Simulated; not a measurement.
# Charge state 0 of V_O (site 1) in B2O3 (Cmc2_1), part 2 of 3

One charge state (0) of a vacancy in B2O3 (Cmc2_1), run in a cell of 80 host atoms with 1 O taken out.

Plane-wave PAW DFT, PBEsol and r2SCAN; relaxation and single points of a defect supercell.

So far: The structure; Relaxation, PBEsol.

### Step 3. Single point

Level of this step: plane-wave PAW DFT, PBEsol; single point of a neutral defect supercell on the structure relaxed with PBEsol.

This run also reports how far each state near the gap is spread.

Input file q0.point/input.yaml:

```yaml
crystal:
  checkpoint: "../q0.relax.run"
  host: checkpoint
basis:
  ecutwfc: 420
  xc_grid: 2
hamiltonian:
  xc: pbesol
kpoints:
  mp_grid: { grid: [1, 1, 1], shift: [0.25, 0.25, 0.25] }
scf:
  occupations: { method: fixed }
  max_iter: 80
output:
  forces: true
  eigenvalues: true
  charged_corrections:
    epsilon: [3.12, 2.97, 3.02]
    static_epsilon: [6.32, 6.24, 6.26]
    defect_position: [0.622559, 0.377441, 0.500093]
  eigenstates: { localisation: true }
  populations: true
  band_densities: [{ bands: [v1, v1] }, { bands: [c1, c1] }]
  write_density: true
  write_potential: true
  volumetric_format: npy
checkpoint:
  read: "../q0.relax.run"
  write: "../q0.point.run"
  compress: false
  write_wavefunctions: false
  write_every: 100000
```

Started as:

```sh
dft run input.yaml --threads 2 --pin off --max-ram 3768MiB --backend cpu --events-out ev --progress --plain --runs-dir out
```

Numbers of over 12 decimals in the logs are rounded to 6 here.

Log:

```text
[...]
crystal.checkpoint: the structure is that of <dir>, a `relax` run, at its step 5: its result, under pbesol at a charge of 0 e; 79 atoms read, 0 with a starting moment; crystal.structure_sha256 for this input is
[...]
Crystal: 79 atoms, lattice volume = 598.497 Å³
Basis set: ecut = 420 eV, 11727 PW (Γ), exchange–correlation on 128×128×120 points (8 copies of the dense FFT grid, shifted against one another)
Bands: 268, of which v1, the nominal top of the filled ones, is band 189 counted from 1 (188 counted from 0)
Symmetry: 1 space group operations
[...]
k-points: 1
[...]
Stability of the state it starts from, as read at its close in the unpolarized treatment: not read negative (Ritz values of 1 − χ₀K, real part plus size of imaginary part, from 1.1 to 1.5, by its mixing steps under no symmetry)
[...]
SCF iter   1: F=—  HF=-31314.969561 eV  |F-HF|=—  |Δ(HF+E_count)|=         —  Δρ=3.05e-6  dr2=4.84e-8  ethr=4.05e-11  ⟨swp⟩=3.0  Hψ=634  notcnv=0
[...]
SCF iter   2: F=-31314.969561 eV  HF=-31314.969561 eV  |F-HF|=9.77e-9  |Δ(HF+E_count)|=   7.28e-9  Δρ=1.38e-6  dr2=1.38e-8  ethr=1.28e-11  ⟨swp⟩=8.0  Hψ=1385  notcnv=0
SCF 1 converged in 2 iterations: F = -31314.969561 eV  dr2 = 1.38e-8
[...]
SCF converged after 2 iterations
Free energy (F): -31314.969561 eV
[...]
Internal energy: -31314.969561 eV  (E = F + TS)
E sigma→0 (E₀):  -31314.969561 eV
Fermi energy:    6.460162 eV
[...]
--- Forces (eV/Å), atoms counted from 1 ---
  atom   1  B      0.00067449     0.00079635    -0.00529325
  atom   2  B     -0.00006104    -0.00170367    -0.00382160
  [... 1 atom left out ...]
  atom   4  B     -0.00381592     0.01021626    -0.01867874
  [... 4 atoms left out ...]
  atom   9  O      0.01462916    -0.01725764     0.00868211
  [... 2 atoms left out ...]
  atom  12  B     -0.00657824     0.00160213     0.01123436
  [... 4 atoms left out ...]
  atom  17  O      0.01492672     0.00496299    -0.01645484
  [... 30 atoms left out ...]
  atom  48  O      0.02426534     0.00706939     0.01290847
  atom  49  O     -0.01656498     0.01338571     0.00960898
  [... 10 atoms left out ...]
  atom  60  B      0.00415480     0.00562052    -0.01926305
  [... 6 atoms left out ...]
  atom  67  O     -0.01330877    -0.01943982     0.01320335
  [... 4 atoms left out ...]
  atom  72  B      0.01270868     0.00471468     0.00464534
  [... 6 atoms left out ...]
  atom  79  O     -0.01288577    -0.00156724    -0.01788643
  max |Σ_I F_I| component: 1.12e-5 eV/Å
--- Band table (eV) ---
[...]
--- Löwdin populations: 79 sites ---
  site symbol       q [e]
     0      B      2.4088
     1      B      2.4095
  [... 1 atom left out ...]
     3      B      2.4100
  [... 4 atoms left out ...]
     8      O      6.3028
  [... 2 atoms left out ...]
    11      B      2.6385
  [... 4 atoms left out ...]
    16      O      6.2984
  [... 30 atoms left out ...]
    47      O      6.3142
    48      O      6.3142
  [... 10 atoms left out ...]
    59      B      2.4099
  [... 6 atoms left out ...]
    66      O      6.3028
  [... 4 atoms left out ...]
    71      B      2.6386
  [... 6 atoms left out ...]
    78      O      6.2984
  spilling = 0.007186 (of n_electrons = 378.000000)
--- Band densities, each state counted as filled ---
  window                                       electrons  max residual (eV)  cut levels
  bands: [v1, v1]                               2.000000             2.2e-9           0
  bands: [c1, c1]                               2.000000             3.4e-5           0
```

Elapsed: 13 s, on 2 threads of Arm Neoverse V2, shared host; peak memory 1 GiB.

From eigenstates.tsv, first k-point; energies on the run's zero. The participation number counts the atoms that a state is spread over, of 79; bands count from 0.

```tsv
spin	band	energy (eV)	occupation	participation	largest share on	share
both	183	5.470	2.00	30.1	O25	0.07
both	184	5.482	2.00	28.7	O36	0.09
both	185	5.496	2.00	26.0	O5	0.10
both	186	5.523	2.00	30.1	O45	0.07
both	187	5.634	2.00	36.0	O36	0.06
both	188	6.460	2.00	7.2	B12	0.25
both	189	13.012	0.00	8.3	B12	0.23
both	190	13.166	0.00	10.1	B72	0.21
both	191	13.940	0.00	10.9	B72	0.20
both	192	14.540	0.00	64.2	B71	0.03
both	193	14.593	0.00	66.0	B51	0.03
```

Under PBEsol at one point at (¼, ¼, ¼), the highest filled state is spread over 7 of 79 atoms, and the lowest empty one, 6.55 eV above it, is spread over 8 of 79 atoms.

Löwdin populations of the atoms near the centre, and their excess over far atoms of the same element, which can also hold differences between inequivalent host sites (the log counts sites from 0):

```tsv
atom	distance from the centre (Å)	electrons	excess
B12	1.16	2.638	0.232
B72	1.16	2.639	0.232
O48	2.15	6.314	-0.030
O49	2.15	6.314	-0.030
O17	2.37	6.298	-0.046
O79	2.37	6.298	-0.046
O9	2.37	6.303	-0.041
O67	2.38	6.303	-0.041
```

Smooth density of the highest filled band in the ab plane at fractional z = 0.500, through the centre, with atoms of O and B within 0.45 Å of it.

Ten steps, logarithmic in the rise over the least value, from '0' (0.00 Å⁻³) to '9' (0.38 Å⁻³), each cell a mean:
```
0000000001000233100000000
0000000011000255100000000
0000000000000025410000000
0000000000001004641000000
0000000000002312331000000
0000000000002431111000000
0000000000122332000000000
1000000000136532100000000
1110000000015752000000000
0000000110001343100110000
0000000231134433310222000
0000132365146787431244200
1220134367347899842356420
2441023325438999972554321
1355411211336999874254111
0115530000133798764123100
0002320000013366654200000
0000110000001323333100000
1000000000123354111100000
1000000000024555300000001
1000000000013543310000000
0000000000001331000000000
0000000000000111000000000
0000000110000011000011000
```
Columns run along a (9.1 Å), rows up along b (9.1 Å). Atoms in or near the plane, at fractional coordinates: O at (0.04, 0.17), O at (0.33, 0.46), B at (0.51, 0.36), B at (0.17, 0.00), O at (0.11, 0.38), O at (0.04, 0.67), O at (0.33, 0.96), B at (0.50, 0.84), B at (0.16, 0.50), O at (0.13, 0.87), O at (0.56, 0.18), O at (0.82, 0.44), B at (0.99, 0.34), B at (0.66, 0.01) and more.

Smooth density of the lowest empty band in the ab plane at fractional z = 0.500, through the centre, with atoms of O and B within 0.45 Å of it.

Ten steps, logarithmic in the rise over the least value, from '0' (0.00 Å⁻³) to '9' (0.18 Å⁻³), each cell a mean:
```
0000000000000111110121000
0010000000000245310000000
0010000000001124310000000
0000000000110002200000000
0000000000121112210000000
0000000000133111110000000
0000000000135400100000000
0000000000026730000000000
0000000012223651000000000
0000111002455421100000000
0001123322567764430001110
0011023663577776872421221
0220111475477755996772342
1341121034267524897696254
3353221001146656787466356
3132211000148998787523135
1010001000026998877641002
0000000000003567776643100
1000000000004885455543200
2100000000001697324443200
0000000000112135302332210
0000000000012343100111110
0000000000002355420000000
0000000000000134530010000
```
Columns run along a (9.1 Å), rows up along b (9.1 Å). Atoms in or near the plane, at fractional coordinates: O at (0.04, 0.17), O at (0.33, 0.46), B at (0.51, 0.36), B at (0.17, 0.00), O at (0.11, 0.38), O at (0.04, 0.67), O at (0.33, 0.96), B at (0.50, 0.84), B at (0.16, 0.50), O at (0.13, 0.87), O at (0.56, 0.18), O at (0.82, 0.44), B at (0.99, 0.34), B at (0.66, 0.01) and more.

Valence density in the ab plane at fractional z = 0.500, through the centre, with atoms of O and B within 0.45 Å of it. It is the smooth field of the valence electrons, not physical close to the nuclei.

Ten even steps from '0' (0.0 e/Å³) to '9' (6.8 e/Å³), each cell a mean:
```
0111112474100122111266200
0255211255200267410135310
1379510012111259820001211
0148720000000125630000000
1112310000000011210000000
1100000000001100000000001
4310000000013310000000001
5630000000003641000000001
3541000000001552000000000
0121000000000121000000000
0011000100000011000000000
0000011331000000001220000
0121101464100000001463100
1475200244210000001255200
1499410011110000000023210
0247510000000000000000110
0112200000000100000000000
1100000000001210000000001
3310000000002541000000001
5630000000001563000000001
3541000000000243100000000
0221000000000011100000000
0011000100000001100000000
0000011331000001001232000
```
Columns run along a (9.1 Å), rows up along b (9.1 Å). Atoms in or near the plane, at fractional coordinates: O at (0.04, 0.17), O at (0.33, 0.46), B at (0.51, 0.36), B at (0.17, 0.00), O at (0.11, 0.38), O at (0.04, 0.67), O at (0.33, 0.96), B at (0.50, 0.84), B at (0.16, 0.50), O at (0.13, 0.87), O at (0.56, 0.18), O at (0.82, 0.44), B at (0.99, 0.34), B at (0.66, 0.01) and more.

### Step 4. Single point on the relaxed structure, r2SCAN

r2SCAN on the same structure is run to see how far the result rests on the functional, though not on the errors that semilocal functionals share.

Input file q0.r2scan/input.yaml:

```yaml
crystal:
  checkpoint: "../q0.relax.run"
  host: checkpoint
basis:
  ecutwfc: 500
  xc_grid: 2
hamiltonian:
  xc: r2scan
kpoints:
  mp_grid: { grid: [1, 1, 1], shift: [0.25, 0.25, 0.25] }
scf:
  occupations: { method: fermi_dirac, width: 0.01 }
  max_iter: 80
output:
  forces: true
  eigenvalues: true
  charged_corrections:
    epsilon: [3.12, 2.97, 3.02]
    static_epsilon: [6.32, 6.24, 6.26]
    defect_position: [0.622559, 0.377441, 0.500093]
checkpoint:
  write: "../q0.r2scan.run"
  compress: false
  write_wavefunctions: false
  write_every: 100000
```

Log:

```text
[...]
Crystal: 79 atoms, lattice volume = 598.497 Å³
Basis set: ecut = 500 eV, 15203 PW (Γ), exchange–correlation on 144×144×128 points (8 copies of the dense FFT grid, shifted against one another)
Bands: 268, of which v1, the nominal top of the filled ones, is band 189 counted from 1 (188 counted from 0)
Symmetry: 1 space group operations
[...]
k-points: 1
[...]
SCF iter   1: F=—  HF=-31803.551547 eV  |F-HF|=—  |Δ(HF+E_count)|=         —  Δρ=1.38e-2  dr2=1.00e0  dr2_τ=9.24e0  ethr=1.77e-3  ⟨swp⟩=6.0  Hψ=1081  notcnv=0  defer=67
[...]
SCF iter   3: F=—  HF=-31806.999030 eV  |F-HF|=—  |Δ(HF+E_count)|=   5.83e-3  Δρ=1.61e-3  dr2=8.98e-3  dr2_τ=2.07e-3  ethr=5.70e-5  ⟨swp⟩=3.0  Hψ=334  notcnv=0  defer=26
[...]
E sigma→0 (E₀):  -31806.999819 eV
Fermi energy:    9.831071 eV
[...]
--- Forces (eV/Å), atoms counted from 1 ---
  atom   1  B     -0.05457016     0.01703421     0.00584182
  atom   2  B      0.06881313    -0.02922277     0.01222896
  [... 1 atom left out ...]
  atom   4  B      0.05655286     0.04340087     0.00191473
  [... 4 atoms left out ...]
  atom   9  O      0.01491458     0.02934378    -0.08144512
  [... 2 atoms left out ...]
  atom  12  B      0.02725273    -0.02390875     0.06178633
  [... 4 atoms left out ...]
  atom  17  O      0.00913797     0.03280284    -0.00473524
  [... 30 atoms left out ...]
  atom  48  O     -0.06635851    -0.04714522    -0.07025202
  atom  49  O      0.07521136    -0.04061668    -0.07266063
  [... 10 atoms left out ...]
  atom  60  B     -0.05684265     0.03885752     0.00164232
  [... 6 atoms left out ...]
  atom  67  O     -0.01313475     0.02777980    -0.07695660
  [... 4 atoms left out ...]
  atom  72  B     -0.02162311    -0.02111033     0.05474692
  [... 6 atoms left out ...]
  atom  79  O     -0.00662979     0.02558542    -0.00700052
  max |Σ_I F_I| component: 1.99e-3 eV/Å
--- Band table (eV) ---
[...]
[key lines of the parts left out:]
SCF converged after 9 iterations
Free energy (F): -31806.999819 eV
```

Wall time 33 s (2 threads); peak memory 1.5 GiB; 65 s of CPU time.

Reading the cycles: dr2 is the Hartree energy of the density residual (eV), the measure of convergence; HF is the Harris–Foulkes estimate of the energy, which meets the free energy F at convergence.

Under r2SCAN at one point at (¼, ¼, ¼) the largest force component on this structure is 0.08 eV/Å. Filled and empty levels lie 7.35 eV apart, against 6.55 eV under PBEsol at the same k-points.

(Part 2 of 3 ends here.)

[Logs are printed without paths, hosts, clocks, repeated set-up lines and the standing remarks that a program may print on its own settings, such as how far it seeks lower states.]

[Hosts, paths, dates, database ids (printed as entryN), source tags and the programs' standing remarks are cut or masked in the printed files.]

[A defect's name tells the site on which it was built; relaxed atoms can leave that site.]

[For some hosts the program warned that the k-mesh of the response run may be too coarse for force constants and the static dielectric constant; such warnings are not shown here.]
